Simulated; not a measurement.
# BeH2O2 (model structure) sheet: optical absorption

Aim: how much light one layer of BeH2O2 (model structure) absorbs, and at which energies. The cell was made here by substitution or stacking, whether or not such a phase is known.

Calculated with an electronic-structure code; DFT, PBE, plane-wave PAW, default files, scalar-relativistic, independent-particle optical response without local fields.

### 1. The structure

The cell holds 5 atoms: 2 O, 1 Be and 2 H. Its edges and angles: a = 2.796 Å, b = 2.796 Å, c = 30.782 Å, α = 90.0°, β = 90.0°, γ = 59.8°. All Mg replaced by Be in a single layer of MgH2O2. Vacuum lies along c. The height across the vacuum is the one that the program set for its solve, not the one typed.

### 2. Relaxation

Spectra hang on bond lengths, so the cell is first brought to its minimum.

This step: DFT, PBE, plane-wave PAW, default files, scalar-relativistic, relaxation.

The input, input.yaml:

```yaml
crystal:
  lattice:
    - [2.79624638, 0.0, 0.0]
    - [1.40738726, 2.4162481, 0.0]
    - [0.0, 0.0, 19.97103023]
  atoms:
    - { symbol: O, position: [0.0, 0.0, 0.54618657] }
    - { symbol: O, position: [0.65815421, 0.65815421, 0.45381343] }
    - { symbol: Be, position: [0.32734111, 0.33081311, 0.5] }
    - { symbol: H, position: [0.91421383, 0.07616783, 0.58740036] }
    - { symbol: H, position: [0.58198638, 0.74394038, 0.41259964] }
  periodic: [true, true, false]
kpoints:
  mp_grid: { grid: [11, 11, 1] }
scf:
  occupations: { method: fermi_dirac, width: 0.05 }
hamiltonian:
  xc: pbe
  pseudopotentials: { kind: paw }
output:
  forces: true
  stress: true
relax:
  f_tol: 0.02
  max_steps: 50
  cell: {}
```

On the command line:

```sh
dft run input.yaml --threads 4 --pin off --max-ram 8192MiB --backend cpu --events-out ev --progress --plain --runs-dir out
```

Numbers of over 12 decimals in the logs are rounded to 6 here.

Output:

```text
Warning: crystal.periodic: the lattice vector that does not repeat stood 0.000° off the slab's normal, 19.971 Å along it as the deck builds it. The run solves the slab on a vector along the normal, 30.782 Å long, with every atom where it was (on the deck's vector they left 16.48 Å outside them, and the widest stretch free of ions among them is 0.92 Å). A fractional position that the run reports is one of the run's ce [...]
crystal.periodic: the lattice vector that does not repeat stood 0.000° off the slab's normal, 19.971 Å along it as the deck builds it. The run solves the slab on a vector along the normal, 30.782 Å long, with every atom where it was (on the deck's vector they left 16.48 Å outside them, and the widest stretch free of ions among them is 0.92 Å). A fractional position that the run reports is one of the run's cell, which [...]
Engine: dft, x86_64-unknown-linux-gnu
Pseudopotentials: kind: paw
Pseudopotential: O, paw, valence charge 6, recommended cutoff 420 eV (normal), O.paw
Pseudopotential: Be, paw, valence charge 2, recommended cutoff 420 eV (normal), Be.paw
Pseudopotential: H, paw, valence charge 1, recommended cutoff 420 eV (normal), H.paw
Functional definition: PBE
  parameter kappa = 0.804
  parameter beta = 0.066725
  exchange = pbe_x(kappa = kappa, mu = beta*pi^2/3)
  correlation = pbe_c(beta = beta)
Crystal: 5 atoms, lattice volume = 207.976 Å³
Basis set: ecut = 420 eV, 4103 PW (Γ), exchange–correlation on 40×40×432 points (8 copies of the dense FFT grid, shifted against one another)
Bands: 13, of which v1, the nominal top of the filled ones, is band 8 counted from 1 (7 counted from 0)
Symmetry: 2 space group operations
Space group: C2 (ITA 5), of the structure as read, at distance tolerance 5.9e-5 Å
k-points: 36 of 121 (time reversal used)
Non-local potential: O, projectors of the file, l = 0: 2, l = 1: 2, l = 2: 1
Non-local potential: Be, projectors of the file, l = 0: 2, l = 1: 2, l = 2: 1
Non-local potential: H, projectors of the file, l = 0: 2, l = 1: 1
PAW form: soft (Blöchl's): semilocal exchange-correlation on the pseudo side does not see the compensation charge
PAW one-centre angular grid: O, 110 points (default); XC on 64 Gauss nodes
PAW one-centre angular grid: Be, 110 points (default); XC on 64 Gauss nodes
PAW one-centre angular grid: H, 110 points (default); XC on 64 Gauss nodes
Initial density: superposition of atomic densities (neutral atoms: chi_scale 0, normalization atom), corrected by the library's trained network
Initial wavefunctions: pseudopotential atomic-orbital guess
Functional: x = pbe(κ = 0.804, μ = 0.219515), c = pbe(β = 0.066725)
SCF iter   1: F=—  HF=-1260.778808 eV  |F-HF|=—  |Δ(HF+E_count)|=         —  Δρ=1.24e-3  dr2=6.52e-3  ethr=1.77e-3  ⟨swp⟩=7.8  Hψ=3487  notcnv=0
preconditioner: auto → none  [insulator: Δε(μ)=3.446 eV  Ē_g=14.917 eV  σ=0.050 eV  W_gap=1.00  n_scr=16 (ndim 8)  ℏωp=10.3 eV  f_vac=0.809  D(μ)=0.00/eV (n_scr^D=0)  ε∞_Penn≈1.5]
SCF iter   2: F=—  HF=-1260.775043 eV  |F-HF|=—  |Δ(HF+E_count)|=   3.77e-3  Δρ=8.87e-4  dr2=1.19e-3  ethr=4.08e-5  ⟨swp⟩=2.6  Hψ=1163  notcnv=0  defer=33
SCF iter   3: F=—  HF=-1260.774284 eV  |F-HF|=—  |Δ(HF+E_count)|=   7.59e-4  Δρ=3.15e-4  dr2=2.33e-4  ethr=7.43e-6  ⟨swp⟩=2.6  Hψ=802  notcnv=0  defer=33
SCF iter   4: F=—  HF=-1260.773979 eV  |F-HF|=—  |Δ(HF+E_count)|=   3.05e-4  Δρ=6.18e-5  dr2=6.16e-6  ethr=1.46e-6  ⟨swp⟩=2.5  Hψ=789  notcnv=0  defer=33
SCF iter   5: F=—  HF=-1260.774031 eV  |F-HF|=—  |Δ(HF+E_count)|=   5.17e-5  Δρ=1.86e-5  dr2=3.79e-7  ethr=3.85e-8  ⟨swp⟩=2.9  Hψ=907  notcnv=0  defer=36
SCF iter   6: F=-1260.774031 eV  HF=-1260.774031 eV  |F-HF|=2.10e-8  |Δ(HF+E_count)|=   4.00e-7  Δρ=3.64e-6  dr2=8.17e-9  ethr=6.25e-10  ⟨swp⟩=5.3  Hψ=1706  notcnv=0
SCF 1 converged in 6 iterations: F = -1260.774031 eV  dr2 = 8.17e-9
  greatest PAW one-centre occupation: 0.869 electrons in one spin orbital (limit 2), on the O atom at site 1 (counted from 0), in its partial waves of l = 0
relax step   1: F+E_penalty+E_count = -1260.77403101 eV  Δ(F+E_penalty+E_count) = +0.000e0 eV  max|allowed force component| = 7.949e0 eV/Å  Δτ_max = 0.0000 Å  P = -1.238 N/m  Ω = 207.976 Å³  fix = [c, alpha, beta]  reactions: c -0.000 N/m; alpha +0.000, beta +0.000 N/m/rad  (6 SCF iters, dr2 threshold 1.00e-7 eV, accepted)
Crystal: 5 atoms, lattice volume = 202.878 Å³
Basis set: ecut = 420 eV, 3961 PW (Γ), exchange–correlation on 40×40×432 points (8 copies of the dense FFT grid, shifted against one another)
Initial density: handed on by an earlier stage of this run
Initial wavefunctions: those handed on with the density
iter 1 solved again at ethr=1.44e-3 eV; its pass at ethr=3.10e-3 eV (dr2=2.31e-1 eV) is discarded
SCF iter   1: F=—  HF=-1261.610862 eV  |F-HF|=—  |Δ(HF+E_count)|=         —  Δρ=1.68e-2  dr2=2.40e-1  ethr=1.44e-3  ⟨swp⟩=1.1  Hψ=3813  notcnv=0
preconditioner: auto → none  [insulator: Δε(μ)=2.473 eV  Ē_g=13.922 eV  σ=0.050 eV  W_gap=1.00  n_scr=16 (ndim 8)  ℏωp=10.4 eV  f_vac=0.796  D(μ)=0.00/eV (n_scr^D=0)  ε∞_Penn≈1.6]
SCF iter   2: F=—  HF=-1261.575269 eV  |F-HF|=—  |Δ(HF+E_count)|=   3.56e-2  Δρ=7.08e-3  dr2=5.33e-2  ethr=1.44e-3  ⟨swp⟩=2.1  Hψ=931  notcnv=0
SCF iter   3: F=—  HF=-1261.565601 eV  |F-HF|=—  |Δ(HF+E_count)|=   9.67e-3  Δρ=3.79e-3  dr2=8.41e-3  ethr=3.33e-4  ⟨swp⟩=2.5  Hψ=938  notcnv=0
SCF iter   4: F=—  HF=-1261.566074 eV  |F-HF|=—  |Δ(HF+E_count)|=   4.74e-4  Δρ=1.17e-3  dr2=1.04e-3  ethr=5.26e-5  ⟨swp⟩=2.6  Hψ=778  notcnv=0
SCF iter   5: F=—  HF=-1261.566073 eV  |F-HF|=—  |Δ(HF+E_count)|=   1.44e-6  Δρ=2.14e-4  dr2=2.51e-5  ethr=6.52e-6  ⟨swp⟩=2.7  Hψ=783  notcnv=0
SCF iter   6: F=—  HF=-1261.566127 eV  |F-HF|=—  |Δ(HF+E_count)|=   5.44e-5  Δρ=3.16e-5  dr2=7.65e-7  ethr=1.57e-7  ⟨swp⟩=2.3  Hψ=707  notcnv=0
SCF iter   7: F=-1261.566128 eV  HF=-1261.566128 eV  |F-HF|=8.20e-10  |Δ(HF+E_count)|=   6.31e-7  Δρ=3.48e-6  dr2=1.10e-8  ethr=3.12e-9  ⟨swp⟩=5.4  Hψ=1725  notcnv=0
SCF 2 converged in 7 iterations: F = -1261.566128 eV  dr2 = 1.10e-8
  greatest PAW one-centre occupation: 0.863 electrons in one spin orbital (limit 2), on the O atom at site 1 (counted from 0), in its partial waves of l = 0
relax step   2: F+E_penalty+E_count = -1261.56612810 eV  Δ(F+E_penalty+E_count) = -7.921e-1 eV  max|allowed force component| = 1.307e0 eV/Å  Δτ_max = 0.1202 Å  P = -0.098 N/m  Ω = 202.878 Å³  energy of the carried Pulay correction = +5.370e-3 eV  fix = [c, alpha, beta]  reactions: c -0.000 N/m; alpha +0.000, beta +0.000 N/m/rad  (7 SCF iters, dr2 threshold 5.00e-7 eV, accepted)
Crystal: 5 atoms, lattice volume = 204.831 Å³
[...]
SCF iter   4: F=—  HF=-1261.596712 eV  |F-HF|=—  |Δ(HF+E_count)|=   1.20e-4  Δρ=2.77e-4  dr2=5.90e-5  ethr=1.76e-6  ⟨swp⟩=2.6  Hψ=750  notcnv=0
SCF iter   5: F=—  HF=-1261.596713 eV  |F-HF|=—  |Δ(HF+E_count)|=   8.97e-7  Δρ=7.30e-5  dr2=3.46e-6  ethr=3.68e-7  ⟨swp⟩=2.5  Hψ=776  notcnv=0
SCF iter   6: F=-1261.596714 eV  HF=-1261.596714 eV  |F-HF|=4.64e-8  |Δ(HF+E_count)|=   6.51e-7  Δρ=1.26e-5  dr2=9.20e-8  ethr=3.12e-9  ⟨swp⟩=5.4  Hψ=1757  notcnv=0
SCF 3 converged in 6 iterations: F = -1261.596714 eV  dr2 = 9.20e-8
  greatest PAW one-centre occupation: 0.864 electrons in one spin orbital (limit 2), on the O atom at site 1 (counted from 0), in its partial waves of l = 0
relax step   3: F+E_penalty+E_count = -1261.59671382 eV  Δ(F+E_penalty+E_count) = -3.059e-2 eV  max|allowed force component| = 1.632e-1 eV/Å  Δτ_max = 0.0307 Å  P = -0.409 N/m  Ω = 204.831 Å³  energy of the carried Pulay correction = +3.297e-3 eV  fix = [c, alpha, beta]  reactions: c -0.000 N/m; alpha +0.000, beta +0.000 N/m/rad  (6 SCF iters, dr2 threshold 5.00e-7 eV, accepted)
[... from here on, the SCF cycles and remarks between the steps are left out ...]
relax step   4: F+E_penalty+E_count = -1261.60517464 eV  Δ(F+E_penalty+E_count) = -8.461e-3 eV  max|allowed force component| = 3.048e-1 eV/Å  Δτ_max = 0.0299 Å  P = -0.061 N/m  Ω = 204.152 Å³  energy of the carried Pulay correction = +4.015e-3 eV  fix = [c, alpha, beta]  reactions: c -0.000 N/m; alpha +0.000, beta +0.000 N/m/rad  (6 SCF iters, dr2 threshold 5.00e-7 eV, accepted)
relax step   5: F+E_penalty+E_count = -1261.61963096 eV  Δ(F+E_penalty+E_count) = -1.446e-2 eV  max|allowed force component| = 1.654e-2 eV/Å  Δτ_max = 0.0761 Å  P = +0.145 N/m  Ω = 203.836 Å³  energy of the carried Pulay correction = +4.351e-3 eV  fix = [c, alpha, beta]  reactions: c +0.000 N/m; alpha -0.000, beta -0.000 N/m/rad  (6 SCF iters, dr2 threshold 5.00e-7 eV, accepted)
relax step   6: F+E_penalty+E_count = -1261.61959662 eV  Δ(F+E_penalty+E_count) = +3.434e-5 eV  max|allowed force component| = 9.726e-3 eV/Å  Δτ_max = 0.0067 Å  P = +0.087 N/m  Ω = 203.997 Å³  energy of the carried Pulay correction = +4.179e-3 eV  fix = [c, alpha, beta]  reactions: c +0.000 N/m; alpha -0.000, beta -0.000 N/m/rad  (5 SCF iters, dr2 threshold 3.27e-8 eV, accepted)
relax step   7: F+E_penalty+E_count = -1261.61942199 eV  Δ(F+E_penalty+E_count) = +1.746e-4 eV  max|allowed force component| = 4.751e-2 eV/Å  Δτ_max = 0.0048 Å  P = +0.015 N/m  Ω = 204.202 Å³  energy of the carried Pulay correction = +3.963e-3 eV  fix = [c, alpha, beta]  reactions: c +0.000 N/m; alpha -0.000, beta -0.000 N/m/rad  (5 SCF iters, dr2 threshold 2.54e-8 eV, accepted)
relax step   8: F+E_penalty+E_count = -1261.61948052 eV  Δ(F+E_penalty+E_count) = -5.854e-5 eV  max|allowed force component| = 4.253e-4 eV/Å  Δτ_max = 0.0055 Å  P = +0.001 N/m  Ω = 204.220 Å³  energy of the carried Pulay correction = +3.943e-3 eV  fix = [c, alpha, beta]  reactions: c +0.000 N/m; alpha -0.000, beta -0.000 N/m/rad  (5 SCF iters, dr2 threshold 1.41e-7 eV, accepted)
relax step   9: F+E_penalty+E_count = -1261.61605724 eV  Δ(F+E_penalty+E_count) = +3.423e-3 eV  max|allowed force component| = 1.043e-3 eV/Å  Δτ_max = 0.0000 Å  P = -0.118 N/m  Ω = 204.220 Å³  fix = [c, alpha, beta]  reactions: c -0.000 N/m; alpha +0.000, beta +0.000 N/m/rad  stress off target by 1.28e-1 N/m on what of the cell is left free  SCF on the basis re-selected at this cell (its energy is not comparable with the rows above)  (6 SCF iters)
relax step  10: F+E_penalty+E_count = -1261.61639376 eV  Δ(F+E_penalty+E_count) = -3.365e-4 eV  max|allowed force component| = 1.677e-3 eV/Å  Δτ_max = 0.0008 Å  P = -0.014 N/m  Ω = 203.927 Å³  energy of the carried Pulay correction = +2.972e-4 eV  fix = [c, alpha, beta]  reactions: c -0.000 N/m; alpha +0.000, beta +0.000 N/m/rad  (5 SCF iters, dr2 threshold 2.24e-8 eV, accepted)
iter 1 solved again at ethr=8.68e-8 eV; its pass at ethr=3.10e-3 eV (dr2=1.39e-5 eV) is discarded
SCF iter   1: F=—  HF=-1261.616063 eV  |F-HF|=—  |Δ(HF+E_count)|=         —  Δρ=6.40e-6  dr2=1.37e-8  ethr=8.68e-8  ⟨swp⟩=4.9  Hψ=5068  notcnv=0
preconditioner: auto → none  [insulator: Δε(μ)=2.418 eV  Ē_g=13.889 eV  σ=0.050 eV  W_gap=1.00  n_scr=16 (ndim 8)  ℏωp=10.4 eV  f_vac=0.803  D(μ)=0.00/eV (n_scr^D=0)  ε∞_Penn≈1.6]
SCF iter   2: F=—  HF=-1261.616118 eV  |F-HF|=—  |Δ(HF+E_count)|=   5.50e-5  Δρ=3.05e-6  dr2=4.41e-9  ethr=8.54e-11  ⟨swp⟩=3.1  Hψ=968  notcnv=0
SCF iter   3: F=—  HF=-1261.616118 eV  |F-HF|=—  |Δ(HF+E_count)|=   5.35e-9  Δρ=1.48e-6  dr2=9.81e-10  ethr=2.76e-11  ⟨swp⟩=2.2  Hψ=713  notcnv=0
SCF iter   4: F=—  HF=-1261.616118 eV  |F-HF|=—  |Δ(HF+E_count)|=   1.40e-9  Δρ=2.38e-7  dr2=1.25e-10  ethr=6.13e-12  ⟨swp⟩=2.0  Hψ=754  notcnv=0
SCF iter   5: F=-1261.616118 eV  HF=-1261.616118 eV  |F-HF|=1.11e-11  |Δ(HF+E_count)|=  1.34e-11  Δρ=5.65e-8  dr2=2.83e-12  ethr=1.00e-12  ⟨swp⟩=7.1  Hψ=2204  notcnv=0
SCF 11 converged in 5 iterations: F = -1261.616118 eV  dr2 = 2.83e-12
relax step  11: F+E_penalty+E_count = -1261.61611794 eV  Δ(F+E_penalty+E_count) = +2.758e-4 eV  max|allowed force component| = 1.627e-3 eV/Å  Δτ_max = 0.0000 Å  P = -0.017 N/m  Ω = 203.927 Å³  fix = [c, alpha, beta]  reactions: c -0.000 N/m; alpha +0.000, beta +0.000 N/m/rad  stress off target by 1.88e-2 N/m on what of the cell is left free  SCF on the basis re-selected at this cell (its energy is not comparable with the rows above)  (5 SCF iters)
basis re-selected at this cell: Δ(F+E_penalty+E_count) = +2.758e-4 eV, ΔP = -0.004 N/m vs the last step (what re-selecting the basis moved, of the pressure what is left beyond the Pulay correction that the steps carried, after the strain that the cell walked since its last selection, with what the two solves' SCF thresholds leave and, on support functions, any second-order correction that the steps lacked; it is no m [...]
SCF converged after 5 iterations
Free energy (F): -1261.616118 eV
Harris-Foulkes:  -1261.616118 eV  (|F-HF|=1.11e-11)
Internal energy: -1261.616118 eV  (E = F + TS)
E sigma→0 (E₀):  -1261.616118 eV
Fermi energy:    -2.270332 eV
--- Per-component energies (eV) ---
  E_band       = -169.859512
  E_kinetic    = 401.323585
  E_local      = -23282.926245  (includes V_loc(G=0)·N_el)
  E_nonlocal   = 103.730281
  E_hartree    = 11457.723402
  E_xc         = -185.034941
  E_vxc        = -232.006339  (∫ρ·V_xc dr)
  E_paw        = -377.774515  (= ΣΔE_a)
  E_vpaw       = -75.430060  (= ΣTr[D̂ρ^β])
  E_aug_tail   = 0.002365  (compensation charges beyond the density's cutoff)
  E_ewald      = 10621.339949
  E_smearing   = -0.000000  (= −TS)
  E_closure    = 0.000000  (closes the sum)
  Σ components = -1261.616118   (vs F -1261.616118, Δ=0.00e0)
--- Forces (eV/Å), atoms counted from 1 ---
  atom   1  O     -0.00002031     0.00000005    -0.00162702
  atom   2  O      0.00001018     0.00001758     0.00162702
  atom   3  Be    -0.00007997     0.00013913     0.00000000
  atom   4  H      0.00007874    -0.00005895    -0.00092361
  atom   5  H      0.00001131    -0.00009771     0.00092361
  max |Σ_I F_I| component: 9.51e-8 eV/Å
--- 2D stress c σ (N/m, compression-positive) ---
       -0.018044      -0.001228      -0.000000
       -0.001228      -0.016614      -0.000000
       -0.000000      -0.000000      -0.000000
  P = ½ c Tr σ = -0.0173 N/m
--- Relaxed structure (9 steps of the walk, 9 accepted, 2 SCFs on fresh bases) ---
  F+E_penalty+E_count = -1261.61611794 eV   max|allowed force component| = 1.627e-3 eV/Å   (the final SCF, on the basis selected at the relaxed cell)
  cell:  # Å, volume = 203.9270 Å³
    - [2.765864, -0.00521597, 0]
    - [1.387588, 2.392620, 0]
    - [0, 0, 30.781901]
  atoms:
    - { symbol: O, position: [-0.036974, 0.028442, 0.354250] }
    - { symbol: O, position: [0.629713, 0.695128, 0.294541] }
    - { symbol: Be, position: [0.296486, 0.361668, 0.324396] }
    - { symbol: H, position: [0.962869, 0.028552, 0.385549] }
    - { symbol: H, position: [0.629602, 0.695286, 0.263243] }
```

Elapsed: 16 s, on 4 threads of Intel Xeon Platinum 8488C (Sapphire Rapids), shared host; peak memory 0.6 GiB.

With the open boundary the program solves in a cell lengthened to 30.8 Å along the normal; volumes below are of that cell.

Step by step:

```csv
step,energy less that of the first step (eV),largest force component (eV/Å),volume (Å³)
1,0.0000,7.9490,207.98
2,-0.7921,1.3066,202.88
3,-0.8227,0.1632,204.83
4,-0.8311,0.3048,204.15
5,-0.8456,0.0165,203.84
6,-0.8456,0.0097,204.00
7,-0.8454,0.0475,204.20
8,-0.8455,0.0004,204.22
9*,-0.8420,0.0010,204.22
10,-0.8424,0.0017,203.93
11*,-0.8421,0.0016,203.93
```

Relaxation steps marked * repeat the geometry before them on a plane-wave basis chosen anew for their cell, so energy and pressure can jump there.

The run keeps the 2 symmetry operations that it works with, so distortions that break them were not tested.

```csv
cell as run,before,after,change
a (Å),2.796,2.766,-1.1 %
b (Å),2.796,2.766,-1.1 %
γ (°),59.78,60.00,+0.4 %
```

The atoms that moved most (Å, along periodic axes as changes of fractional coordinates times the final cell, across vacuum about the mean position):

```csv
atom,dx,dy,dz,length
H5,0.064,-0.117,-0.137,0.191
H4,0.069,-0.114,0.137,0.191
O2,-0.027,0.089,0.003,0.093
O1,-0.063,0.068,-0.003,0.093
Be3,-0.043,0.074,0.000,0.085
```

The relaxed structure:

```xyz
5
Lattice="2.7659 -0.0052 0.0000 1.3876 2.3926 0.0000 0.0000 0.0000 30.7819" Properties=species:S:1:pos:R:3
O    -0.0628    0.0682   10.9045
O     2.7063    1.6599    9.0665
Be    1.3219    0.8638    9.9855
H     2.7028    0.0633   11.8679
H     2.7062    1.6603    8.1031
```

The relaxation ends with a largest force component of 0.0016 eV/Å.

(Continued in part 2 of 2.)

[Logs are printed without paths, hosts, clocks, repeated set-up lines and the standing remarks that a program may print on its own settings, such as how far it seeks lower states.]

[Hosts, paths, dates, database ids (printed as entryN), source tags and the programs' standing remarks are cut or masked in the printed files.]
